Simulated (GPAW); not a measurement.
# Core-hole calculation of the Se K edge in Se on a S site in Ta2CS2, part 2 of 3

What would an atomic-resolution core-loss or X-ray measurement see at and around this defect? System: Se on a S site in Ta2CS2.

GPAW 26.7.0; X-ray absorption from dipole matrix elements to empty bands, plane-wave PAW PBE.

So far. Step 3 (Ground state of the crystal): The mesh shows no gap, so the system is treated as a metal and the core electron is put at the Fermi level (neutral cell).

## (5) Spectrum with XCH, Se atom 9

The holes are 6.6 Å apart. In GPAW the data set carries the hole's charge, so charge=0 means a charged cell and charge=-1 a neutral one. The excited electron is kept in the cell, where it fills the lowest empty states and screens the hole. After the field has converged, empty bands are computed with the density fixed and the dipole matrix elements are summed.

The absorber has 3 Ta at 2.62 Å (pyramidal; the defect atom itself).

Contents of xas.py:

```python
import numpy as np
from ase import Atoms
from ase.parallel import parprint, paropen
from gpaw import GPAW, PW, FermiDirac, Mixer, MixerDif, setup_paths
from gpaw.test import gen
setup_paths.insert(0, '.')
gen('Se', name='fch1s', xcname='PBE', corehole=(1, 0, 1), write_xml=True)
from gpaw.mpi import world
world.barrier()

atoms = Atoms('Ta8SeS7C4',
    cell=[[-3.28784282, 5.69471082, 0],
     [-3.28784282, -5.69471082, 0],
     [0, 3.79647388, 8.86481825]],
    scaled_positions=[[0.6221621, 0.3778379, 0.1335119],
     [0.6208701, 0.8777585, 0.1346456],
     [0.1222414, 0.8777586, 0.1346458],
     [0.1222415, 0.3791299, 0.1346456],
     [0.3773112, 0.6226888, 0.8680682],
     [0.3752267, 0.1216125, 0.8680003],
     [0.8783873, 0.1216127, 0.8680004],
     [0.8783875, 0.6247733, 0.8680003],
     [0.7781874, 0.2218126, 0.6654385],
     [0.7716635, 0.7280382, 0.6844131],
     [0.2719619, 0.7280381, 0.6844127],
     [0.2719618, 0.2283365, 0.6844131],
     [0.2273165, 0.7726835, 0.3180501],
     [0.2282637, 0.2726984, 0.3171325],
     [0.7273016, 0.2726984, 0.3171321],
     [0.7273016, 0.7717363, 0.3171325],
     [0.9995285, 0.0004715, 0.0014149],
     [0.9996251, 0.4999896, 0.0003543],
     [0.5000108, 0.4999892, 0.0003538],
     [0.5000104, 0.0003749, 0.0003543]],
    pbc=True)
atoms.calc = calc = GPAW(legacy_gpaw=True, mode=PW(400, force_complex_dtype=True), xc='PBE', setups={8: 'fch1s'},
    kpts={'size': (3, 3, 3), 'gamma': True}, occupations=FermiDirac(0.1),
    charge=-1, mixer=Mixer(0.1, 5, 50), maxiter=150,
    convergence={'density': 0.0001, 'eigenstates': 1e-6}, txt='scf.txt')
energy = atoms.get_potential_energy() + calc.get_reference_energy()
ef = calc.get_fermi_level()
out = dict(energy=energy, fermi=ef, forces=atoms.get_forces().tolist())
parprint(f'all-electron energy {energy:.4f} eV, Fermi level {ef:.4f} eV')
ev = np.array([[calc.get_eigenvalues(k, s) for k in range(len(calc.get_ibz_k_points()))] for s in range(calc.get_number_of_spins())])
out['homo'], out['lumo'], out['counts'] = ev[ev < ef].max(), ev[ev > ef].min(), sorted(set((ev < ef).sum((0, 2)).tolist()))
out['filled'] = (ev[:, 0] < ef).sum(1).tolist()

from ase.units import Ha
from gpaw.xas import dipole_matrix_elements
nb = int(calc.get_number_of_electrons() / 2) + 196
top, nb = nb, nb + 8 + nb // 12
nscf = calc.fixed_density(kpts={'size': (4, 4, 4), 'gamma': True}, nbands=nb,
    convergence={'bands': top, 'eigenstates': 5e-3}, maxiter=60, txt='nscf.txt')
cell = atoms.cell.array
ops = [cell.T @ U.T @ np.linalg.inv(cell.T) for U in nscf.wfs.kd.symmetry.op_scc]
E = np.arange(-6, 28, 0.1)
fwhm = np.interp(E, [4, 25], [2.33, 3.5])
Y, X, zero, highest = 0, 0, 1e9, 1e9
for spin in range(nscf.get_number_of_spins()):
    wfs = nscf.wfs
    mine = wfs.bd.get_slice()  # this rank's bands
    A = dipole_matrix_elements(wfs.setups[8])
    eps = np.zeros((wfs.kd.nibzkpts, nb))
    d = np.zeros((3, A.shape[1], wfs.kd.nibzkpts, nb), complex)
    for kpt in wfs.kpt_u:
        if kpt.s == spin and 8 in kpt.P_ani:
            eps[kpt.k, mine] = kpt.eps_n * Ha
            d[:, :, kpt.k, mine] = (kpt.weight * wfs.nspins / 2) ** 0.5 * np.inner(A, kpt.P_ani[8])
    world.sum(eps)
    world.sum(d)
    T = np.einsum('amkn,bmkn->abkn', d, d.conj()).real
    T = sum(np.einsum('ai,ijkn,bj->abkn', R, T, R) for R in ops) / len(ops)
    empty = eps > ef
    zero, highest = min(zero, eps[empty].min()), min(highest, eps[:, top - 1].min())
    lines = [(eps, T, empty)] if spin == 0 else lines + [(eps, T, empty)]
for eps, T, empty in lines:
    f = np.einsum('aakn->akn', T).reshape(3, -1)
    x = eps.ravel() - zero
    w = np.interp(x, E, fwhm) / 2.35482
    g = np.exp(-0.5 * ((E[:, None] - x) / w) ** 2) / (w * (2 * np.pi) ** 0.5)
    Y = Y + (f * empty.ravel()) @ g.T
    X = X + (f * ~empty.ravel()) @ g.T
out.update(E=E.round(2).tolist(), xas=Y.tolist(), xes=X.tolist(), zero=zero, valid=highest - zero, nk=len(eps), nb=nb)
for i in range(0, len(E), 10):
    parprint(f'{E[i]:7.2f}', *(f'{v:10.3e}' for v in Y[:, i]))
import json
with paropen('out.json', 'w') as f:
    json.dump(out, f)
```

Run with:

```bash
$ OMP_NUM_THREADS=1 mpirun -n 4 gpaw python xas.py
```

Numbers of over 12 decimals in the logs are rounded to 6 here.

The log of the run:

```text
Input parameters:
  charge: -1
  convergence: {density: 0.0001,
                eigenstates: 1e-06}
  kpts: {gamma: True,
         size: (3, 3, 3)}
  maxiter: 150
  mixer: {backend: pulay,
          beta: 0.1,
          method: separate,
          nmaxold: 5,
          weight: 50}
  mode: {ecut: 400.0,
         force_complex_dtype: True,
         name: pw}
  occupations: {fixmagmom: False,
                name: fermi-dirac,
                width: 0.1}
  setups: {8: fch1s}
  xc: PBE

Initialize ...

[... PAW data sets ...]

Reference energy: -3526893.608173  # eV

Spin-paired calculation

[... convergence settings ...]
Symmetries present (total): 2
  [... symmetry matrices ...]

27 k-points: 3 x 3 x 3 Monkhorst-Pack grid
10 k-points in the irreducible part of the Brillouin zone
       k-points in crystal coordinates                weights
   0:     0.00000000    0.00000000    0.00000000          1/27
   1:     0.00000000    0.00000000    0.33333333          2/27
   2:     0.33333333   -0.33333333   -0.33333333          2/27
   3:     0.33333333   -0.33333333    0.00000000          2/27
   4:     0.33333333   -0.33333333    0.33333333          2/27
   5:     0.33333333    0.00000000   -0.33333333          4/27
   6:     0.33333333    0.00000000    0.00000000          4/27
   7:     0.33333333    0.00000000    0.33333333          4/27
   8:     0.33333333    0.33333333    0.00000000          2/27
   9:     0.33333333    0.33333333    0.33333333          4/27

Wave functions: Plane wave expansion
  Cutoff energy: 400.000 eV
  Number of coefficients (min, max): 6017, 6047
  Pulay-stress correction: 0.000000 eV/Ang^3 (de/decut=0.000000)
  Using FFTW library
  Wavefunction extrapolation:
    Improved wavefunction reuse through dual PAW basis

Occupation numbers: Fermi-Dirac:
  width: 0.1000  # eV

Eigensolver
   Davidson(niter=2)

Densities:
  Coarse grid: 32*32*45 grid
  Fine grid: 64*64*90 grid
  Total Charge: 0.000000

Density mixing:
  Method: separate
  Backend: pulay
  Linear mixing parameter: 0.1
  old densities: 5
  Width of damping distribution: 1.1
  Damping of long wavelength oscillations: 50

[... Hamiltonian set-up ...]
Number of atoms: 20
Number of atomic orbitals: 152
Number of bands in calculation: 106
Number of valence electrons: 169
Bands to converge: occupied

... initialized

Initializing position-dependent things.

Density initialized from atomic densities
Creating initial wave functions:
  106 bands from LCAO basis set

                  Ta
            Ta      Ta

              Ta Se
           S       S

             S

                S
          S       S
                 C
            S Ta
         TaC     TaC
             C
           Ta

Atomic positions and initial magnetic moments

Positions:
   0 Ta    -3.287843    1.898230    1.183559    ( 0.0000,  0.0000,  0.0000)
   1 Ta    -4.927255   -0.951727    1.193609    ( 0.0000,  0.0000,  0.0000)
   2 Ta    -3.287843   -3.791273    1.193611    ( 0.0000,  0.0000,  0.0000)
   3 Ta    -1.648430   -0.951727    1.193609    ( 0.0000,  0.0000,  0.0000)
   4 Ta    -3.287843    1.898244    7.695267    ( 0.0000,  0.0000,  0.0000)
   5 Ta    -1.633529    4.739600    7.694665    ( 0.0000,  0.0000,  0.0000)
   6 Ta    -3.287843    7.604953    7.694666    ( 0.0000,  0.0000,  0.0000)
[...]
17 C     -4.930497    2.846625    0.003141    ( 0.0000,  0.0000,  0.0000)
  18 C     -3.287843    0.001466    0.003136    ( 0.0000,  0.0000,  0.0000)
  19 C     -1.645188    2.846625    0.003141    ( 0.0000,  0.0000,  0.0000)

Unit cell:
           periodic     x           y           z      points  spacing
  1. axis:    yes   -3.287843    5.694711    0.000000    32     0.1740
  2. axis:    yes   -3.287843   -5.694711    0.000000    32     0.1740
  3. axis:    yes    0.000000    3.796474    8.864818    45     0.1970

  Lengths:   6.575686   6.575686   9.643558
  Angles:  109.933952  70.066048 120.000000

Effective grid spacing dv^(1/3) = 0.1931

iter:   1  -189.667169
iter:   2  -181.936771   -0.65  -1.04
iter:   3  -177.182479   -0.43  -1.15
iter:   4  -176.672197   -0.88  -1.37
iter:   5  -176.666028   -1.56  -1.52
iter:   6  -176.847555   -1.89  -1.66
iter:   7  -176.782423   -2.08  -2.02
iter:   8  -176.739306   -3.13  -2.30
iter:   9  -176.732107c  -2.76  -2.47
iter:  10  -176.726578c  -3.01  -2.65
iter:  11  -176.724515c  -4.43  -2.95
iter:  12  -176.724562c  -3.82  -3.08
iter:  13  -176.723886c  -4.84  -3.15
iter:  14  -176.723877c  -5.75  -3.61
iter:  15  -176.723849c  -6.09c -3.78
iter:  16  -176.723840c  -6.51c -4.03c

Converged after 16 iterations.

Dipole moment: (-0.000000, 1.459032, -0.793720) |e|*Ang

Energy contributions relative to reference atoms: (reference = -3526893.608173)

Kinetic:       +160.527897
Potential:     -176.961595
External:        +0.000000
XC:            -158.879723
Entropy (-ST):   -0.096821
Local:           -1.362009
SIC:             +0.000000
--------------------------
Free energy:   -176.772250
Extrapolated:  -176.723840

Showing only first 2 kpts
 Kpt  Band  Eigenvalues  Occupancy
  0    82      8.33134    1.99873
  0    83      8.69439    1.95314
  0    84      8.69441    1.95313
  0    85      8.85369    1.78890

  1    82      8.32883    1.99876
  1    83      8.65544    1.96801
  1    84      8.65547    1.96801
[...]
Fermi level: 9.06739

No gap
No difference between direct/indirect transitions

Forces in eV/Ang:
  0 Ta    0.00000    0.00002   -0.04811
  1 Ta   -0.02606    0.01506   -0.09609
  2 Ta    0.00000   -0.03009   -0.09611
  3 Ta    0.02606    0.01506   -0.09609
  4 Ta    0.00000   -0.00002   -0.06475
  5 Ta    0.77280   -0.44618    0.59508
  6 Ta    0.00000    0.89231    0.59506
[...]
17 C    -0.00999    0.00577    0.01167
 18 C     0.00000   -0.01154    0.01169
 19 C     0.00999    0.00577    0.01167
Scalar-relativistic atomic PBE calculation for Se (Selenium, Z=34)
Core hole in 1s state (1s occupation: 1.0)
600 radial gridpoints.
|------------------------------------------------|
|------------------------------------------------|
[... the atom generator's iteration count ...]

Energy contributions:
-------------------------
Kinetic:    +1995.332652
XC:           -77.338929
Potential:  -3880.415820
-------------------------
Total:      -1962.422097

state      eigenvalue         ekin         rmax
-----------------------------------------------
1s^1.0 :  -474.645999   596.265971        0.029
2s^2.0 :   -62.888667   119.745014        0.161
2p^6.0 :   -56.461753   117.818727        0.128
3s^2.0 :    -8.979962    28.652734        0.489
3p^6.0 :    -6.776424    26.375695        0.482
3d^10.0:    -2.889029    21.572423        0.430
4s^2.0 :    -1.099374     4.413458        1.422
4p^4.0 :    -0.643622     3.138376        1.627
-----------------------------------------------
(units: Bohr and Hartree)

Generating PAW setup
Kinetic energy of the core from tauc = 1996.400626
Cutoffs:
rc(s)=1.600
rc(p)=1.900
rc(d)=1.600
rc(vbar)=1.440
rc(comp)=1.600
rc(nct)=1.900

Kinetic energy of the core states: 1973.952231
Charge: 1.0
Core electrons: 27.0
Valence electrons: 6.0
Pseudo-core charge: 0.683671
Shape function alpha=3.906
Pseudo-electron charge 7.110734
state    eigenvalue         norm
--------------------------------
4s(2) :    -1.099374     1.141074
*s    :    -0.099374
4p(4) :    -0.643622     1.036229
*p    :     0.356378
*d    :     0.000000
--------------------------------

Diagonalizing with gridspacing h=0.050

state   all-electron     PAW
-------------------------------
4s:      -1.099374    -1.100023
4p:      -0.643622    -0.644201
*d:                   -0.133486
*f:                   -0.018142
-------------------------------
all-electron energy -3527070.3320 eV, Fermi level 9.0674 eV
[...]
25.00  8.895e-08  8.895e-08  9.757e-08
  26.00  8.383e-08  8.383e-08  9.020e-08
  27.00  8.242e-08  8.242e-08  8.509e-08
```

Elapsed: 2.1 min, on 4 MPI ranks of AMD EPYC 9R45, shared host; peak memory 0.7 GiB.

The Se K spectrum, Se atom 9, excited-electron core hole (neutral cell) (energy from the lowest empty level; intensity scaled to a mean of 1 over the first 20 eV):

| E (eV) | isotropic | ε ∥ x | ε ∥ z |
| --- | --- | --- | --- |
| -2.0 | 0.02 | 0.03 | 0.02 |
| -1.5 | 0.07 | 0.08 | 0.05 |
| -1.0 | 0.16 | 0.18 | 0.11 |
| -0.5 | 0.29 | 0.33 | 0.22 |
| 0.0 | 0.46 | 0.52 | 0.35 |
| 0.5 | 0.66 | 0.73 | 0.51 |
| 1.0 | 0.86 | 0.95 | 0.67 |
| 1.5 | 1.06 | 1.19 | 0.81 |
| 2.0 | 1.23 | 1.39 | 0.92 |
| 2.5 | 1.30 | 1.45 | 1.01 |
| 3.0 | 1.25 | 1.33 | 1.08 |
| 3.5 | 1.11 | 1.08 | 1.18 |
| 4.0 | 0.98 | 0.81 | 1.32 |
| 4.5 | 0.92 | 0.63 | 1.50 |
| 5.0 | 0.92 | 0.57 | 1.63 |
| 5.5 | 0.96 | 0.60 | 1.67 |
| 6.0 | 0.98 | 0.67 | 1.61 |
| 6.5 | 0.99 | 0.74 | 1.49 |
| 7.0 | 0.99 | 0.81 | 1.36 |
| 7.5 | 1.00 | 0.86 | 1.28 |
| 8.0 | 1.02 | 0.91 | 1.24 |
| 8.5 | 1.06 | 0.97 | 1.23 |
| 9.0 | 1.10 | 1.03 | 1.24 |
| 9.5 | 1.16 | 1.12 | 1.25 |
| 10.0 | 1.25 | 1.24 | 1.25 |
| 10.5 | 1.34 | 1.38 | 1.26 |
| 11.0 | 1.42 | 1.49 | 1.27 |
| 11.5 | 1.44 | 1.53 | 1.27 |
| 12.0 | 1.40 | 1.49 | 1.24 |
| 12.5 | 1.31 | 1.38 | 1.17 |
| 13.0 | 1.17 | 1.24 | 1.05 |
| 13.5 | 1.04 | 1.10 | 0.91 |
| 14.0 | 0.92 | 0.98 | 0.79 |
| 14.5 | 0.83 | 0.89 | 0.71 |
| 15.0 | 0.78 | 0.83 | 0.68 |
| 15.5 | 0.74 | 0.77 | 0.67 |
| 16.0 | 0.71 | 0.73 | 0.66 |
| 16.5 | 0.69 | 0.70 | 0.66 |
| 17.0 | 0.68 | 0.69 | 0.65 |
| 17.5 | 0.69 | 0.71 | 0.64 |
| 18.0 | 0.72 | 0.76 | 0.64 |
| 18.5 | 0.77 | 0.83 | 0.65 |
| 19.0 | 0.83 | 0.92 | 0.66 |
| 19.5 | 0.89 | 1.00 | 0.69 |
| 20.0 | 0.94 | 1.05 | 0.72 |
| 20.5 | 0.98 | 1.08 | 0.77 |
| 21.0 | 1.01 | 1.09 | 0.84 |
| 21.5 | 1.04 | 1.09 | 0.93 |
| 22.0 | 1.07 | 1.10 | 1.02 |
| 22.5 | 1.11 | 1.11 | 1.12 |
| 23.0 | 1.15 | 1.13 | 1.19 |
| 23.5 | 1.17 | 1.14 | 1.24 |
| 24.0 | 1.18 | 1.14 | 1.25 |
| 24.5 | 1.16 | 1.13 | 1.24 |
| 25.0 | 1.13 | 1.10 | 1.21 |
| 25.5 | 1.10 | 1.07 | 1.16 |
| 26.0 | 1.06 | 1.04 | 1.11 |
| 26.5 | 1.04 | 1.02 | 1.08 |
| 27.0 | 1.03 | 1.02 | 1.05 |
| 27.5 | 1.04 | 1.04 | 1.04 |

Main maxima below 27 eV (height): 2.6 eV (1.30), 11.4 eV (1.44) and 23.8 eV (1.18). A K edge sees empty p states; the first features are Se p mixed into the empty d states of the Ta neighbours, and the broad ones above probably into the cations' higher empty bands.

The energy difference (zero at 12693 eV) isn't read as a photon energy: for so heavy an absorber the terms left out (the hole's spin, the functional's error) amount to tens of eV or more.

## (6) Reference energy of the cell

The absorbing element, whose data set is made anew, changes for the next run, so it gets a reference energy of its own.

Contents of scf.py:

```python
import numpy as np
from ase import Atoms
from ase.parallel import parprint, paropen
from gpaw import GPAW, PW, FermiDirac, Mixer, MixerDif, setup_paths
from gpaw.test import gen
setup_paths.insert(0, '.')
gen('S', name='nch1s', xcname='PBE', corehole=(1, 0, 0), write_xml=True)
from gpaw.mpi import world
world.barrier()

atoms = Atoms('Ta8SeS7C4',
    cell=[[-3.28784282, 5.69471082, 0],
     [-3.28784282, -5.69471082, 0],
     [0, 3.79647388, 8.86481825]],
    scaled_positions=[[0.6221621, 0.3778379, 0.1335119],
     [0.6208701, 0.8777585, 0.1346456],
     [0.1222414, 0.8777586, 0.1346458],
     [0.1222415, 0.3791299, 0.1346456],
     [0.3773112, 0.6226888, 0.8680682],
     [0.3752267, 0.1216125, 0.8680003],
     [0.8783873, 0.1216127, 0.8680004],
     [0.8783875, 0.6247733, 0.8680003],
     [0.7781874, 0.2218126, 0.6654385],
     [0.7716635, 0.7280382, 0.6844131],
     [0.2719619, 0.7280381, 0.6844127],
     [0.2719618, 0.2283365, 0.6844131],
     [0.2273165, 0.7726835, 0.3180501],
     [0.2282637, 0.2726984, 0.3171325],
     [0.7273016, 0.2726984, 0.3171321],
     [0.7273016, 0.7717363, 0.3171325],
     [0.9995285, 0.0004715, 0.0014149],
     [0.9996251, 0.4999896, 0.0003543],
     [0.5000108, 0.4999892, 0.0003538],
     [0.5000104, 0.0003749, 0.0003543]],
    pbc=True)
atoms.calc = calc = GPAW(legacy_gpaw=True, mode=PW(400, force_complex_dtype=True), xc='PBE', setups={11: 'nch1s'},
    kpts={'size': (3, 3, 3), 'gamma': True}, occupations=FermiDirac(0.1),
    charge=0, mixer=Mixer(0.1, 5, 50), maxiter=150,
    convergence={'density': 0.0001, 'eigenstates': 1e-6}, txt='scf.txt')
energy = atoms.get_potential_energy() + calc.get_reference_energy()
ef = calc.get_fermi_level()
out = dict(energy=energy, fermi=ef, forces=atoms.get_forces().tolist())
parprint(f'all-electron energy {energy:.4f} eV, Fermi level {ef:.4f} eV')
ev = np.array([[calc.get_eigenvalues(k, s) for k in range(len(calc.get_ibz_k_points()))] for s in range(calc.get_number_of_spins())])
out['homo'], out['lumo'], out['counts'] = ev[ev < ef].max(), ev[ev > ef].min(), sorted(set((ev < ef).sum((0, 2)).tolist()))
out['filled'] = (ev[:, 0] < ef).sum(1).tolist()
import json
with paropen('out.json', 'w') as f:
    json.dump(out, f)
```

Run with:

```bash
$ OMP_NUM_THREADS=1 mpirun -n 4 gpaw python scf.py
```

The log of the run:

```text
Input parameters:
  convergence: {density: 0.0001,
                eigenstates: 1e-06}
  kpts: {gamma: True,
         size: (3, 3, 3)}
  maxiter: 150
  mixer: {backend: pulay,
          beta: 0.1,
          method: separate,
          nmaxold: 5,
          weight: 50}
  mode: {ecut: 400.0,
         force_complex_dtype: True,
         name: pw}
  occupations: {fixmagmom: False,
                name: fermi-dirac,
[...]
3s(2) :    -0.634076     1.192540
*s    :     0.365924
3p(4) :    -0.257545     0.999977
*p    :     0.742455
*d    :     0.000000
--------------------------------

Diagonalizing with gridspacing h=0.050

state   all-electron     PAW
-------------------------------
3s:      -0.634076    -0.634693
3p:      -0.257545    -0.257957
*d:                    0.042231
*f:                    0.074234
-------------------------------
all-electron energy -3539762.9557 eV, Fermi level 8.8456 eV
[key lines of the parts left out:]
Converged after 20 iterations.
Dipole moment: (0.000000, 1.051841, -0.854074) |e|*Ang
Free energy:   -166.134816
Fermi level: 8.84565
```

Elapsed: 45 s, on 4 MPI ranks; peak memory 0.41 GiB.

Reference energy: -3539762.956 eV with the cores included.

(Continued in part 3 of 3.)

[Banner, clock and machine lines of the logs are left out without a mark of their own.]

[Logs are printed without paths, hosts, clocks, repeated set-up lines and the standing remarks that a program may print on its own settings, such as how far it seeks lower states.]

[Hosts, paths, dates, database ids (printed as entryN), source tags and the programs' standing remarks are cut or masked in the printed files.]

[Lists of maxima count a maximum above −3 eV only where it reaches 4 % of the highest in the window and stands out from its surroundings by 2 % of it (1.5 % where it reaches 55 %); shoulders and weaker maxima are passed over, and of the rest the first, up to two pre-edge ones and the few strongest are named.]
